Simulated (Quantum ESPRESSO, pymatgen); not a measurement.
## Mo3Os: a ladder of relaxations against experiment

A determination of Mo3Os (Journal of Low Temperature Physics 57 529 1984; from the Crystallography Open Database) has the symmetry Pm-3n by its coordinates and, in the standard setting, a = 4.9680 Å; the temperature isn't stated. Of 1 other database entry left by a screen for date, conditions and known doubts (one for each paper, copies merged, outliers from papers on other subjects dropped), 1 agrees within 0.3 % on the edges; its volume differs by +0.1 %. The calculations give a static lattice, without the thermal and zero-point expansion that the measured cell holds, so a cell somewhat smaller than measured can be the better one. How near does each level of theory come, and at what cost?

Program: Quantum ESPRESSO 7.5. Level of theory: plane-wave DFT, scalar-relativistic, without spin-orbit coupling; levels PBEsol, LDA, vdW-DF-cx, rVV10, rev-vdW-DF2 and PBEsol-D3(BJ), program as each step says. Results are calculated unless marked as measured.

This is a report of a sequence of runs, with most program output left out.

## (1) The structure

The structure is cubic, space group Pm-3n (No. 223). The conventional cell has a = 4.968 Å, b = 4.968 Å, c = 4.968 Å, α = 90.00°, β = 90.00°, γ = 90.00°. Nearest to Mo lie 2 Mo at 2.48 Å and 4 Os at 2.78 Å. Os has 12 Mo at 2.78 Å nearest. Farther neighbours are not listed.

## (2) PBEsol, the base run (Quantum ESPRESSO, GBRV 1.5 ultrasoft)

PBEsol is the base level; it sets the cell against which the other runs are read. The cutoff is 544 eV.

pw.in reads:

```
&control
  calculation = 'vc-relax'
  pseudo_dir = './'
  outdir = './tmp'
  disk_io = 'none'
  tstress = .true.
  tprnfor = .true.
  forc_conv_thr = 3.89e-04
  etot_conv_thr = 1.0e-4
  nstep = 60
/
&system
  ibrav = 0
  nat = 8
  ntyp = 2
  ecutwfc = 40
  ecutrho = 240
  occupations = 'smearing'
  smearing = 'fd'
  degauss = 0.00367
/
&electrons
  conv_thr = 4.0e-08
  mixing_beta = 0.4
  electron_maxstep = 120
/
&ions
/
&cell
  press_conv_thr = 0.15
/
ATOMIC_SPECIES
  Mo 95.950 mo_pbesol_v1.uspp.F.UPF
  Os 190.230 os_pbesol_v1.2.uspp.F.UPF
CELL_PARAMETERS angstrom
  4.96800000 0.00000000 0.00000000
  0.00000000 4.96800000 0.00000000
  0.00000000 0.00000000 4.96800000
ATOMIC_POSITIONS crystal
  Mo 0.25000000 0.00000000 0.50000000
  Mo 0.50000000 0.75000000 0.00000000
  Mo 0.75000000 0.00000000 0.50000000
  Mo 0.50000000 0.25000000 0.00000000
  Mo 0.00000000 0.50000000 0.75000000
  Mo 0.00000000 0.50000000 0.25000000
  Os 0.00000000 0.00000000 0.00000000
  Os 0.50000000 0.50000000 0.50000000
K_POINTS automatic
  7 7 7 0 0 0
```

On the command line:

```console
$ OMP_NUM_THREADS=1 mpirun -n 8 pw.x -nk 8 -in pw.in > pw.x.log
```

The job ended after 1.8 min (8 MPI ranks of Arm Neoverse V1, shared host; peak memory 1.4 GiB; 15 min of CPU time).

Step by step:

```csv
step,energy less that of the first step (eV),largest force (eV/Å),volume (Å³)
1,0.0000,0.0000,122.62
2,-0.0248,0.0000,119.41
3,-0.0346,0.0000,120.53
4,-0.0346,0.0000,120.51
5,-0.0333,0.0000,120.51
```

```
conventional cell, symmetrised  before  after  change
                         a (Å)   4.968  4.939  -0.6 %
                         b (Å)   4.968  4.939  -0.6 %
                         c (Å)   4.968  4.939  -0.6 %
              volume (Å³/atom)   15.33  15.06  -1.7 %
```

Final coordinates:

```
Mo Os
1.0
     4.93935    0.00000    0.00000
     0.00000    4.93935    0.00000
     0.00000    0.00000    4.93935
Mo Os
6 2
Direct
  0.25000 0.00000 0.50000
  0.50000 0.75000 0.00000
  0.75000 0.00000 0.50000
  0.50000 0.25000 0.00000
  0.00000 0.50000 0.75000
  0.00000 0.50000 0.25000
  0.00000 0.00000 0.00000
  0.50000 0.50000 0.50000
```

Quantum ESPRESSO ends a cell relaxation with one calculation on a basis chosen anew, whose energy isn't comparable with those of the walk. The program keeps the symmetry of the start, so no distortion to lower symmetry was tested.

Conventional cell: a = 4.9394 Å (-0.58 %); volume 15.063 Å³ an atom.

PBEsol: volume error -1.7 %.

## (3) LDA

The local density approximation comes next; it usually gives cells that are too small.

Edit pw.in of step 2 so:

```diff
@@ -32,4 +32,4 @@
 ATOMIC_SPECIES
-  Mo 95.950 mo_pbesol_v1.uspp.F.UPF
-  Os 190.230 os_pbesol_v1.2.uspp.F.UPF
+  Mo 95.950 mo_lda_v1.uspp.F.UPF
+  Os 190.230 os_lda_v1.2.uspp.F.UPF
 CELL_PARAMETERS angstrom
```

The job ended after 1.9 min (8 MPI ranks; peak memory 1.4 GiB; 15 min of CPU time).

Conventional cell: a = 4.9140 Å (-1.09 %); volume 14.832 Å³ an atom.

LDA: volume error -3.2 %, against -1.7 % for PBEsol; the edges move by 0.51 % at most.

## (4) vdW-DF-cx

vdW-DF-cx is a nonlocal functional that holds dispersion in the density itself; it runs on the PBE potentials.

Edit pw.in of step 3 so:

```diff
@@ -20,2 +20,3 @@
   degauss = 0.00367
+  input_dft = 'vdw-df-cx'
 /
@@ -32,4 +33,4 @@
 ATOMIC_SPECIES
-  Mo 95.950 mo_lda_v1.uspp.F.UPF
-  Os 190.230 os_lda_v1.2.uspp.F.UPF
+  Mo 95.950 mo_pbe_v1.uspp.F.UPF
+  Os 190.230 os_pbe_v1.2.uspp.F.UPF
 CELL_PARAMETERS angstrom
```

Run time: 2.3 min. Hardware: 8 MPI ranks; peak memory 1.6 GiB; 18 min of CPU time.

Conventional cell: a = 4.9479 Å (-0.40 %); volume 15.142 Å³ an atom.

vdW-DF-cx: volume error -1.2 %, against -1.7 % for PBEsol; the edges move by 0.17 % at most.

## (5) PBEsol, fixed cell

Holding the measured cell shows how hard the functional pushes on it.

Edit pw.in of step 4 so:

```diff
@@ -1,3 +1,3 @@
 &control
-  calculation = 'vc-relax'
+  calculation = 'relax'
   pseudo_dir = './'
@@ -20,3 +20,2 @@
   degauss = 0.00367
-  input_dft = 'vdw-df-cx'
 /
@@ -29,8 +28,5 @@
 /
-&cell
-  press_conv_thr = 0.15
-/
 ATOMIC_SPECIES
-  Mo 95.950 mo_pbe_v1.uspp.F.UPF
-  Os 190.230 os_pbe_v1.2.uspp.F.UPF
+  Mo 95.950 mo_pbesol_v1.uspp.F.UPF
+  Os 190.230 os_pbesol_v1.2.uspp.F.UPF
 CELL_PARAMETERS angstrom
```

It took 29 s on 8 MPI ranks; peak memory 1.2 GiB; 3.9 min of CPU time.

Fixed cell: the pressure is -5.2 GPa, so this level wants a smaller cell.

## (6) rVV10

rVV10 joins a stiff exchange to a nonlocal correlation term; it runs on the PBE potentials.

Edit pw.in of step 5 so:

```diff
@@ -1,3 +1,3 @@
 &control
-  calculation = 'relax'
+  calculation = 'vc-relax'
   pseudo_dir = './'
@@ -20,2 +20,3 @@
   degauss = 0.00367
+  input_dft = 'rvv10'
 /
@@ -28,5 +29,8 @@
 /
+&cell
+  press_conv_thr = 0.15
+/
 ATOMIC_SPECIES
-  Mo 95.950 mo_pbesol_v1.uspp.F.UPF
-  Os 190.230 os_pbesol_v1.2.uspp.F.UPF
+  Mo 95.950 mo_pbe_v1.uspp.F.UPF
+  Os 190.230 os_pbe_v1.2.uspp.F.UPF
 CELL_PARAMETERS angstrom
```

Run time: 2.4 min. Hardware: 8 MPI ranks; peak memory 1.5 GiB; 19 min of CPU time.

Conventional cell: a = 5.0232 Å (+1.11 %); volume 15.844 Å³ an atom.

rVV10: volume error +3.4 %, against -1.7 % for PBEsol; the edges move by 1.70 % at most.

## (7) rev-vdW-DF2

rev-vdW-DF2 pairs the second vdW-DF kernel with a softer exchange; it runs on the PBE potentials.

Edit pw.in of step 6 so:

```diff
@@ -20,3 +20,3 @@
   degauss = 0.00367
-  input_dft = 'rvv10'
+  input_dft = 'vdw-df2-b86r'
 /
```

It took 99 s on 8 MPI ranks; peak memory 1.5 GiB.

Conventional cell: a = 4.9679 Å (0.00 %); volume 15.326 Å³ an atom.

rev-vdW-DF2: volume error 0.0 %, against -1.7 % for PBEsol; the edges move by 0.58 % at most.

## (8) PBEsol (QE, PseudoDojo)

Quantum ESPRESSO runs PBEsol again with another set of potentials, PseudoDojo 0.4.1 norm-conserving, and a cutoff of 1143 eV that wasn't tested.

Edit pw.in of step 7 so:

```diff
@@ -15,4 +15,4 @@
   ntyp = 2
-  ecutwfc = 40
-  ecutrho = 240
+  ecutwfc = 84
+  ecutrho = 336
   occupations = 'smearing'
@@ -20,3 +20,2 @@
   degauss = 0.00367
-  input_dft = 'vdw-df2-b86r'
 /
@@ -33,4 +32,4 @@
 ATOMIC_SPECIES
-  Mo 95.950 mo_pbe_v1.uspp.F.UPF
-  Os 190.230 os_pbe_v1.2.uspp.F.UPF
+  Mo 95.950 Mo.upf
+  Os 190.230 Os.upf
 CELL_PARAMETERS angstrom
```

Elapsed: 4.4 min, on 8 MPI ranks; peak memory 1.5 GiB; 35 min of CPU time.

Conventional cell: a = 4.9438 Å (-0.49 %); volume 15.104 Å³ an atom.

PBEsol (QE, PseudoDojo): volume error -1.5 %, against -1.7 % for PBEsol; the edges move by 0.09 % at most.

## (9) PBEsol-D3(BJ)

A dispersion term is added to PBEsol, to see how much it pulls the cell in.

Edit pw.in of step 8 so:

```diff
@@ -15,4 +15,4 @@
   ntyp = 2
-  ecutwfc = 84
-  ecutrho = 336
+  ecutwfc = 40
+  ecutrho = 240
   occupations = 'smearing'
@@ -20,2 +20,5 @@
   degauss = 0.00367
+  vdw_corr = 'dft-d3'
+  dftd3_version = 4
+  dftd3_threebody = .false.
 /
@@ -32,4 +35,4 @@
 ATOMIC_SPECIES
-  Mo 95.950 Mo.upf
-  Os 190.230 Os.upf
+  Mo 95.950 mo_pbesol_v1.uspp.F.UPF
+  Os 190.230 os_pbesol_v1.2.uspp.F.UPF
 CELL_PARAMETERS angstrom
```

Elapsed: 2.2 min, on 8 MPI ranks; peak memory 1.4 GiB.

Conventional cell: a = 4.8996 Å (-1.38 %); volume 14.703 Å³ an atom.

PBEsol-D3(BJ): volume error -4.1 %, against -1.7 % for PBEsol; the edges move by 0.80 % at most.

## (10) Side by side

```csv
run,Δa (%),ΔV (%),wall time
PBEsol,-0.58,-1.7,1.8 min
LDA,-1.09,-3.2,1.9 min
vdW-DF-cx,-0.40,-1.2,2.3 min
rVV10,+1.11,+3.4,2.4 min
rev-vdW-DF2,0.00,0.0,99 s
"PBEsol (QE, PseudoDojo)",-0.49,-1.5,4.4 min
PBEsol-D3(BJ),-1.38,-4.1,2.2 min
```

Quantum ESPRESSO times are on 8 MPI ranks of Arm Neoverse V1, shared host.

## (11) Summary of results

```yaml
measured_volume: 15.327 Å³ an atom
range_over_the_levels_shown_base_settings: -4.1 to +3.4 %
a_rev_vdw_df2: 4.9679 Å (measured 4.9680 Å)
```

In words: Among the levels shown here at base settings, second runs of a level in another program or with other potentials apart, nearest the measured volume is rev-vdW-DF2 (0.0 %) and furthest PBEsol-D3(BJ) (-4.1 %). Thermal and zero-point motion add to the measured volume, from a few tenths of a percent in stiff or open networks to a few percent in soft salts, soft metals and crystals of the lightest elements, and a static lattice lacks it, so the fair target lies somewhat below the measured value, by an amount that wasn't calculated. The order among levels that lie close together is therefore not settled, and convergence was looked at for the base level at most. PBEsol adds 1.5 points of volume to LDA, and both lie below the measurement. Dispersion changes the volume by -2.4 points in PBEsol-D3(BJ). PBEsol (QE, PseudoDojo) lands +0.3 points from the PBEsol run with GBRV potentials; its own cutoff and mesh weren't tested. No run shown here has spin-orbit coupling, which can matter for elements this heavy. Among the Quantum ESPRESSO levels shown, wall times run from 99 s (rev-vdW-DF2) to 2.4 min (rVV10); they depend on the number of relaxation steps and on a shared host as well as on the functional. The series held 7 more runs that this account leaves out, of which 2 used unsound settings on purpose. Their results may lie outside the ranges given here.

[Logs are printed without paths, hosts, clocks, repeated set-up lines and the standing remarks that a program may print on its own settings, such as how far it seeks lower states.]

[Hosts, paths, dates, database ids (printed as entryN), source tags and the programs' standing remarks are cut or masked in the printed files.]

[Quantum ESPRESSO's closing line is left out.]
